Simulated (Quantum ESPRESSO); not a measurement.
Two runs for the S K edge of atom 2 in TiS2 (P-3m1). Run A: Quantum ESPRESSO XSpectra, LDA, excited-electron core hole (neutral cell), 9-atom cell with 5.9 Å between holes, 6×6×6 k points, dipole transitions, Lorentzian half width 0.4 eV. Run B differs in one choice.

Energy from the energy zero of the input (xe0, at the border of filled and empty states); intensity scaled to a mean of 1 over the first 20 eV:

| E (eV) | A | B |
| --- | --- | --- |
| -2.0 | 0.06 | 0.02 |
| -1.5 | 0.08 | 0.03 |
| -1.0 | 0.12 | 0.05 |
| -0.5 | 0.20 | 0.08 |
| 0.0 | 0.50 | 0.42 |
| 0.5 | 0.83 | 0.87 |
| 1.0 | 1.10 | 1.39 |
| 1.5 | 0.98 | 1.09 |
| 2.0 | 0.80 | 0.40 |
| 2.5 | 1.46 | 1.81 |
| 3.0 | 1.58 | 1.96 |
| 3.5 | 0.91 | 0.87 |
| 4.0 | 0.45 | 0.24 |
| 4.5 | 0.26 | 0.10 |
| 5.0 | 0.23 | 0.09 |
| 5.5 | 0.30 | 0.17 |
| 6.0 | 0.45 | 0.32 |
| 6.5 | 0.71 | 0.71 |
| 7.0 | 0.93 | 0.93 |
| 7.5 | 1.16 | 1.22 |
| 8.0 | 1.32 | 1.31 |
| 8.5 | 1.48 | 1.59 |
| 9.0 | 1.54 | 1.62 |
| 9.5 | 1.57 | 1.55 |
| 10.0 | 1.59 | 1.76 |
| 10.5 | 1.44 | 1.28 |
| 11.0 | 1.53 | 1.76 |
| 11.5 | 1.31 | 1.26 |
| 12.0 | 1.10 | 1.03 |
| 12.5 | 1.01 | 0.99 |
| 13.0 | 0.93 | 0.89 |
| 13.5 | 0.83 | 0.76 |
| 14.0 | 0.78 | 0.70 |
| 14.5 | 0.78 | 0.76 |
| 15.0 | 0.78 | 0.72 |
| 15.5 | 0.80 | 0.69 |
| 16.0 | 0.92 | 0.91 |
| 16.5 | 1.03 | 1.10 |
| 17.0 | 1.04 | 1.06 |
| 17.5 | 1.04 | 1.10 |
| 18.0 | 0.95 | 0.84 |
| 18.5 | 1.00 | 0.99 |
| 19.0 | 1.07 | 1.00 |
| 19.5 | 1.20 | 1.25 |
| 20.0 | 1.27 | 1.32 |
| 20.5 | 1.28 | 1.30 |
| 21.0 | 1.28 | 1.37 |
| 21.5 | 1.17 | 1.06 |
| 22.0 | 1.22 | 1.32 |
| 22.5 | 1.16 | 1.22 |
| 23.0 | 1.01 | 1.02 |
| 23.5 | 0.81 | 0.69 |
| 24.0 | 0.73 | 0.62 |
| 24.5 | 0.78 | 0.77 |
| 25.0 | 0.78 | 0.74 |
| 25.5 | 0.76 | 0.71 |
| 26.0 | 0.79 | 0.73 |
| 26.5 | 0.87 | 0.92 |
| 27.0 | 0.85 | 0.81 |
| 27.5 | 0.85 | 0.83 |
| 28.0 | 0.85 | 0.85 |
| 28.5 | 0.83 | 0.82 |
| 29.0 | 0.81 | 0.80 |
| 29.5 | 0.79 | 0.74 |
| 30.0 | 0.80 | 0.76 |
| 30.5 | 0.82 | 0.77 |
| 31.0 | 0.86 | 0.80 |
| 31.5 | 0.95 | 0.93 |
| 32.0 | 1.04 | 1.07 |

The database entry behind the starting cell is an old determination (1949), so it need not match the best structure at ambient conditions.

What was changed?
a) the k mesh of the spectrum
b) the plane-wave cutoff
c) the k mesh of the field
d) the broadening

(d): run B changes the broadening from Lorentzian half width 0.4 eV to Lorentzian half width 0.15 eV. Against the first run the r.m.s. difference is 15 %. The highest intensity below 16 eV goes from 2.8 eV (1.74) to 2.8 eV (2.71). Other settings could leave a like mark; this is the one that was changed.

Wall times in the study that this comes from, which may hold more runs than are used here (LDA, TiS2, cutoff 52 Ry), on shared hosts:

| program | run | atoms | k-mesh | core hole | hardware | wall time |
| --- | --- | --- | --- | --- | --- | --- |
| Quantum ESPRESSO's pw.x | SCF | 3 | 9×9×5 | – | 4 MPI ranks of Intel Xeon 6975P-C (Granite Rapids) | 7 s |
| Quantum ESPRESSO's pw.x | SCF | 9 | 5×5×5 | XCH | 4 MPI ranks of Intel Xeon 6975P-C (Granite Rapids) | 45 s |
| Quantum ESPRESSO's xspectra.x | absorption spectrum | 9 | 6×6×6 | XCH | 4 MPI ranks of Intel Xeon 6975P-C (Granite Rapids) | 3.9 min |
| Quantum ESPRESSO's xspectra.x | a stored spectrum broadened anew | 9 | 6×6×6 | XCH | 1 thread of Intel Xeon 6975P-C (Granite Rapids) | 5.9 s |

Each time is that of one step. Some steps read the files of earlier runs, which need not all be listed here.

[Hosts, paths, dates, database ids (printed as entryN), source tags and the programs' standing remarks are cut or masked in the printed files.]

[Lists of maxima count a maximum above −3 eV only where it reaches 4 % of the highest in the window and stands out from its surroundings by 2 % of it (1.5 % where it reaches 55 %); shoulders and weaker maxima are passed over, and of the rest the first, up to two pre-edge ones and the few strongest are named.]

[This study's Quantum ESPRESSO runs used version 7.5.]
